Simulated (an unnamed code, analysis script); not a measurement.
# Easy axis and orbital moments of MnTlO2, part 2 of 2

Wanted: the easy axis, the anisotropy energy and the orbital moments of MnTlO2, with the cost of each level.

unnamed code; RPBE with U = 4 eV on Mn d, PAW set soft_2 (files made for PBE).

So far. Step 6 (Moments along [120], mesh 8×8×4): It ends ferromagnetic, with 4.42 μB on the largest site.

### 7. Moments along [001], mesh 12×12×6

Level of this step: unnamed-code DFT on spinors with self-consistent spin-orbit coupling, moments typed along an axis; RPBE+U, PAW default (unnamed code).

The anisotropy is a small difference of large sums over k, so the mesh is changed to 12×12×6.

input.yaml reads:

```yaml
crystal:
  lattice:
    - [3.610625, 0.0, 0.0]
    - [-1.805312, 3.126893, 0.0]
    - [0.0, 0.0, 6.983358]
  atoms:
    - { symbol: Mn, position: [0.0, 0.0, 0.5], spin: 4.42, spin_axis: [0.0, 0.0, 1.0] }
    - { symbol: Tl, position: [0.0, 0.0, 0.0] }
    - { symbol: O, position: [0.66666667, 0.33333333, 0.68330262] }
    - { symbol: O, position: [0.33333333, 0.66666667, 0.31669738] }
kpoints:
  mp_grid: { grid: [12, 12, 6] }
hamiltonian:
  xc: rpbe
  hubbard: { sites: [{ species: Mn, l: d, u_eff: 4.0 }] }
  noncollinear_xc: locally_collinear
scf:
  occupations: { method: gaussian, width: 0.02 }
  max_iter: 120
  convergence: { dr2_threshold: 1.0e-08 }
basis:
  ecutwfc: 420.0
magnetization:
  noncollinear: true
  spin_orbit: true
output:
  hubbard: { sites: [{ species: Mn, l: d }] }
checkpoint:
  read: start
  write: ck
  compress: false
  write_wavefunctions: false
  write_every: 100000
```

Launch:

```console
dft run input.yaml --threads 1 --pin off --max-ram 3072MiB --backend cpu --events-out ev --progress --plain --runs-dir out
```

Numbers of over 12 decimals in the logs are rounded to 6 here.

Log:

```text
[...]
Crystal: 4 atoms, lattice volume = 78.842 Å³
Basis set: ecut = 420 eV, 1535 PW (Γ)
Bands: 48, of which v1, the nominal top of the filled ones, is band 40 counted from 1 (39 counted from 0)
Symmetry: 6 space group operations + 6 with time reversal
[...]
k-points: 100 of 864 (time reversal used)
[...]
k-point 1: bands = [... 36 lower, 5.0002, 5.3294, 5.3575, 6.0143, 6.0229, 8.3970, 8.6089, 10.0826, ... 4 higher]
  k-point 2: bands = [... 36 lower, 5.3512, 5.3752, 5.5936, 5.9969, 6.0088, 7.6264, 7.9574, 10.0769, ... 4 higher]
  k-point 99: bands = [... 36 lower, 4.2990, 4.9682, 5.4162, 5.6612, 5.6699, 7.9816, 7.9870, 8.9227, ... 4 higher]
Occupation matrices written to <dir>
[...]
Mn0 d_3D: site group D3d (-3m)
[...]
[key lines of the parts left out:]
SCF converged after 9 iterations
Magnetization: |M| = 3.9950 μB,  M = (+0.0000, -0.0000, +3.9950) μB
Free energy (F): -16533.437214 eV
Fermi energy:    5.833806 eV
```

It took 3.8 min on 1 thread of Arm Neoverse N1, shared host; peak memory 1.2 GiB.

It ends ferromagnetic, with 4.42 μB on the largest site.

### 8. Force theorem on 12×12×6

The force theorem adds spin–orbit coupling to the states of one collinear run, with charge and longitudinal magnetisation frozen, and gives all directions at once.

input.yaml, the sections that differ from step 7:

```yaml
crystal:
  lattice:
    - [3.610625, 0.0, 0.0]
    - [-1.805312, 3.126893, 0.0]
    - [0.0, 0.0, 6.983358]
  atoms:
    - { symbol: Mn, position: [0.0, 0.0, 0.5], spin: 4.42 }
    - { symbol: Tl, position: [0.0, 0.0, 0.0] }
    - { symbol: O, position: [0.66666667, 0.33333333, 0.68330262] }
    - { symbol: O, position: [0.33333333, 0.66666667, 0.31669738] }
magnetization:
  spin_polarized: true
hamiltonian:
  xc: rpbe
  hubbard: { sites: [{ species: Mn, l: d, u_eff: 4.0 }] }
output:
  eigenstates:
    nscf_kmesh: { grid: [12, 12, 6] }
    top_band: c40
    magnetocrystalline_anisotropy: { directions: [[0.0, 0.0, 1.0], [1.0, 0.0, 0.0], [0.0, 1.0, 0.0]] }
checkpoint:
  read: start
# kpoints, scf, basis: as in step 7
```

Log:

```text
[...]
Crystal: 4 atoms, lattice volume = 78.842 Å³
Basis set: ecut = 420 eV, 1535 PW (Γ)
Bands: 27, of which v1, the nominal top of the filled ones, is band 20 counted from 1 (19 counted from 0)
Symmetry: 12 space group operations
[...]
k-points: 100 of 864
[...]
SCF iter   3: F=-16497.670839 eV  HF=-16497.670839 eV  |F-HF|=3.65e-9  |Δ(HF+E_count)|=   6.87e-9  Δρ=1.37e-6 (↑1.37e-6 ↓1.29e-6)  dr2=5.47e-9  dr2_m=1.04e-10  M=4.000 μB ∫|m|=5.806 μB  ethr=1.74e-11  ⟨swp⟩=1.0  Hψ=14277  notcnv=0
SCF 1 converged in 3 iterations: F = -16497.670839 eV  dr2 = 5.47e-9
[...]
NSCF: frozen V_eff on 100 k-points
Magnetocrystalline anisotropy: 0 of 100 k-points coupled
Magnetocrystalline anisotropy: 64 of 100 k-points coupled
Magnetocrystalline anisotropy: 100 of 100 k-points coupled
SCF converged after 3 iterations
Magnetization: 4.0000 μB (22.0000 up, 18.0000 down)
Absolute magnetization: 5.7984 μB (∫|ρ↑−ρ↓|, with the PAW one-centre terms)
[...]
Per-site moments (μB) at R_I (Å): [(4.418441, 1.009076), (-0.00704025, 1.253672), (-0.432029, 1.009076), (-0.432029, 1.009076)]
Free energy (F): -16497.670839 eV
[...]
Internal energy: -16497.670281 eV  (E = F + TS)
E sigma→0 (E₀):  -16497.670560 eV
Entropy (-TS):   -0.000558 eV (-0.140 meV/atom)
Fermi energy:    5.866253 eV
[...]
--- Band table (eV; the first three rows and the last of 200) ---
  k-point 0 ↑: bands = [... 16 lower, 1.6193, 4.1581, 4.7059, 5.3699, 5.3699, 6.0613, 6.0613, 9.1186, ... 3 higher]
  k-point 1 ↑: bands = [... 16 lower, 1.6184, 4.0086, 5.0369, 5.3790, 5.3790, 6.0540, 6.0540, 8.4897, ... 3 higher]
  k-point 2 ↑: bands = [... 16 lower, 1.6165, 3.8655, 5.3979, 5.3979, 5.6276, 6.0388, 6.0388, 7.7087, ... 3 higher]
  k-point 99 ↓: bands = [... 16 lower, 4.3316, 4.9817, 8.5861, 8.5861, 9.8108, 10.2947, 10.2947, 10.4284, ... 3 higher]
Occupation matrices written to <dir>
```

Wall time 4.1 min (1 thread); peak memory 0.8 GiB.

magnetocrystalline_anisotropy.tsv:

```text
# direction_x	direction_y	direction_z	energy_mev	energy_tetrahedra_mev	beyond_first_order_mev	atom_0_mev	atom_1_mev	atom_2_mev	atom_3_mev	spread_mev	spread_tetrahedra_mev	orbital_0_along_direction_mub	orbital_1_along_direction_mub	orbital_2_along_direction_mub	orbital_3_along_direction_mub
# format = dft-magnetocrystalline-anisotropy/3
# nscf_kmesh_grid = 12 12 6
# nscf_kmesh_shift = 0 0 0
# n_bands = 60
# occupation_method = gaussian
# smearing_width_ev = 0.02
# xc_rung = gga
# a1_ang = 3.61063 -2.88675e-07 0
# a2_ang = -1.80531 3.12689 0
# a3_ang = 0 0 6.98336
# atom = 0 Mn 0 0 0.5
# atom = 1 Tl 0 0 0
# atom = 2 O 0.666667 0.333333 0.683303
# atom = 3 O 0.333333 0.666667 0.316697
# kernel_functional = own
# kernel_scale = 1.04034
# goldstone_residual = 0.0120527
# bands_end_over_fermi_ev = 31.1622
# easy_direction_run = 0
# easy_direction_tetrahedra = 0
0	0	1	0	0	0.000225128	0	0	0	0	0	0	-0.00244626	-0.0051869	-0.0038439	-0.0038439
1	0	0	0.161384	0.146802	0.000208318	0.028776	0.142358	0.00154487	0.00154487	0.0596679	0.0837254	-0.00180102	-0.00467796	-0.00409711	-0.00409711
0	1	0	0.161383	0.146662	0.000208327	0.0287767	0.142356	0.00154408	0.00154408	0.0596542	0.0851835	-0.00180098	-0.00467796	-0.0040972	-0.0040972
```

The spin–orbit runs not shown (2) differ from those above in the direction alone.

### 9. Other settings

A test of how the program answers to a changed input.

input.yaml reads:

```yaml
crystal:
  lattice:
    - [3.610625, 0.0, 0.0]
    - [-1.805312, 3.126893, 0.0]
    - [0.0, 0.0, 6.983358]
  atoms:
    - { symbol: Mn, position: [0.0, 0.0, 0.5], spin: 4.42, spin_axis: [0.0, 0.0, 1.0] }
    - { symbol: Tl, position: [0.0, 0.0, 0.0] }
    - { symbol: O, position: [0.66666667, 0.33333333, 0.68330262] }
    - { symbol: O, position: [0.33333333, 0.66666667, 0.31669738] }
kpoints:
  mp_grid: { grid: [8, 8, 4] }
hamiltonian:
  xc: rpbe
  hubbard: { sites: [{ species: Mn, l: d, u_eff: 4.0 }] }
  noncollinear_xc: locally_collinear
scf:
  occupations: { method: gaussian, width: 0.02 }
  max_iter: 120
  convergence: { dr2_threshold: 1.0e-08 }
basis:
  ecutwfc: "500 eV"
magnetization:
  noncollinear: true
  spin_orbit: true
output:
  hubbard: { sites: [{ species: Mn, l: d }] }
```

Log:

```text
[...]
Crystal: 4 atoms, lattice volume = 78.842 Å³
Basis set: ecut = 500 eV, 2029 PW (Γ)
Bands: 48, of which v1, the nominal top of the filled ones, is band 40 counted from 1 (39 counted from 0)
Symmetry: 6 space group operations + 6 with time reversal
[...]
k-points: 35 of 256 (time reversal used)
Projection manifold: j_resolved (fully-relativistic pseudo-atomic orbitals)
[...]
Starting moments: Σ|m| = 4.42 μB on 1 of 4 sites
[...]
SCF iter   1: F=—  HF=-16535.621123 eV  |F-HF|=—  |Δ(HF+E_count)|=         —  Δρ=1.58e-1  dr2=2.08e1  dr2_m=1.38e-1  ethr=3.10e-3  |M|=4.08e0 ∫|m|=4.70e0 μB  |m|>n=0.0e0 m-floor=0.0e0 τ_xc=1.7e-32  β_m=1.00  ⟨swp⟩=6.1  Hψ=7022  notcnv=0
[...]
SCF iter  13: F=-16533.456973 eV  HF=-16533.456973 eV  |F-HF|=5.01e-8  |Δ(HF+E_count)|=   4.34e-8  Δρ=1.91e-6  dr2=1.08e-9  dr2_m=1.48e-9  ethr=2.50e-11  |M|=4.00e0 ∫|m|=5.82e0 μB  |m|>n=0.0e0 m-floor=0.0e0 τ_xc=2.0e-19  ⟨swp⟩=11.2  Hψ=6963  notcnv=0
SCF 1 converged in 13 iterations: F = -16533.456973 eV  dr2 = 1.08e-9
[...]
SCF converged after 13 iterations
[...]
Magnetization: |M| = 3.9950 μB,  M = (+0.0000, -0.0000, +3.9950) μB
Absolute magnetization: 5.8097 μB (∫|m|, with the PAW one-centre terms)
  site 0: m = (+0.0000, -0.0000, +4.4171) μB, |m| = 4.4171 μB  (R = 1.01 Å)
  site 1: m = (-0.0000, +0.0000, -0.0054) μB, |m| = 0.0054 μB  (R = 1.25 Å)
  site 2: m = (-0.0000, +0.0000, -0.4367) μB, |m| = 0.4367 μB  (R = 1.01 Å)
  site 3: m = (-0.0000, +0.0000, -0.4367) μB, |m| = 0.4367 μB  (R = 1.01 Å)
Free energy (F): -16533.456973 eV
[...]
Internal energy: -16533.456775 eV  (E = F + TS)
E sigma→0 (E₀):  -16533.456874 eV
Entropy (-TS):   -0.000198 eV (-0.050 meV/atom)
Fermi energy:    5.850448 eV
[...]
--- Hubbard shell moments (per corrected site; Tr N, ν in electrons; μ in μ_B) ---
[...]
--- Band table (eV; the first three rows and the last of 35) ---
  k-point 0: bands = [... 36 lower, 4.6911, 5.3170, 5.3466, 6.0204, 6.0275, 8.9819, 9.0957, 9.7329, ... 4 higher]
  k-point 1: bands = [... 36 lower, 5.2867, 5.3378, 5.3640, 6.0034, 6.0137, 8.0001, 8.2642, 10.0794, ... 4 higher]
  k-point 2: bands = [... 36 lower, 5.3651, 5.3821, 5.9852, 5.9870, 5.9991, 7.1791, 7.6586, 10.0738, ... 4 higher]
  k-point 34: bands = [... 36 lower, 4.2877, 4.9020, 5.2624, 5.5938, 5.7593, 7.7507, 7.8102, 9.3912, ... 4 higher]
Occupation matrices written to <dir>
[...]
Mn0 d_3D: site group D3d (-3m)
[...]
```

It took 2.1 min on 1 thread; peak memory 0.87 GiB.

Against the run that it repeats: basis.ecutwfc to "500 eV".

The net spin moment of the cell is 4.00 μB, against 4.00 μB in the run that it repeats (step 4), and the free energy moves by -3.5 meV an atom.

### 10. Analysis

Directions (Cartesian, up to a sign that does not matter): [001] = (0, 0, 1); [100] = (1, 0, 0); [120] = (0, 1, 0).

Energies by direction:

| method | basis | mesh | smearing (eV) | E [001] (meV/cell) | E [100] (meV/cell) | E [120] (meV/cell) | cost of the runs that converged (core minutes) |
| --- | --- | --- | --- | --- | --- | --- | --- |
| self-consistent | PAW | 8x8x4 | 0.02 | 0 | 0.1456 | 0.1458 | 8.864 |
| self-consistent | PAW | 12x12x6 | 0.02 | 0 | 0.1495 | 0.1495 | 21.46 |
| force theorem | PAW | 12x12x6 | 0.02 | 0 | 0.1614 | 0.1614 | 4.084 |

Atoms are numbered from 1 in the order of the input (the log counts from 0); those that repeat these sizes, with either sign, are left out. Spin and orbital moments of the d and f shells:

| method | basis | mesh | direction | atom | shell spin along it (μB) | orbital moment along it (μB) |
| --- | --- | --- | --- | --- | --- | --- |
| self-consistent | PAW | 8x8x4 | [001] | Mn no. 1 | 4.707 | -6.00e-4 |
| self-consistent | PAW | 8x8x4 | [100] | Mn no. 1 | 4.707 | -3.00e-4 |
| self-consistent | PAW | 8x8x4 | [120] | Mn no. 1 | 4.707 | -3.00e-4 |
| self-consistent | PAW | 12x12x6 | [001] | Mn no. 1 | 4.707 | -7.00e-4 |
| self-consistent | PAW | 12x12x6 | [100] | Mn no. 1 | 4.707 | -3.00e-4 |
| self-consistent | PAW | 12x12x6 | [120] | Mn no. 1 | 4.707 | -3.00e-4 |

### 11. What came out

- easy direction among those tried, spin–orbit part: [001]
- hardest less easiest direction, mesh 12x12x6: 0.149 meV a cell of 4 atoms
- orbital moment of Mn no. 1 along its axis, moments [001]: -7.0e-4 μB

**Reading.** The easy direction among those tried is [001], by 0.149 meV a cell against the hardest one tried, on the mesh 12x12x6. All levels agree on the spin–orbit part's easy direction. E([100]) − E([001]) runs from 0.146 to 0.161 meV over the levels, while their cost spans 4.1 to 21 core minutes. On the mesh 12x12x6 the force theorem gives 0.161 meV for E([100]) − E([001]) where self-consistent runs give 0.149, at 0.19 times their cost. Under a U each direction can settle in its own orbital filling, and a small difference of fillings would enter these energies unseen. Magnetic dipole terms are not in these energies. Point dipoles of the size of the site spins, for a spherical sample, add -0.081 meV for «[100]» and -0.081 meV for «[120]» against «[001]», which leaves the lowest direction as it is. All of this holds for the ferromagnetic order, the only one run; whether the real compound orders so, or at all, is not tested, and the easy axis hangs on it. The state has partly filled levels, and there a U can create or enlarge moments.

[Logs and program files are shortened in this print: banners, set-up blocks, solver, clock and traceback lines can be left out without a mark of their own.]

[Logs are printed without paths, hosts, clocks, repeated set-up lines and the standing remarks that a program may print on its own settings, such as how far it seeks lower states.]

[Hosts, paths, dates, database ids (printed as entryN), source tags and the programs' standing remarks are cut or masked in the printed files.]
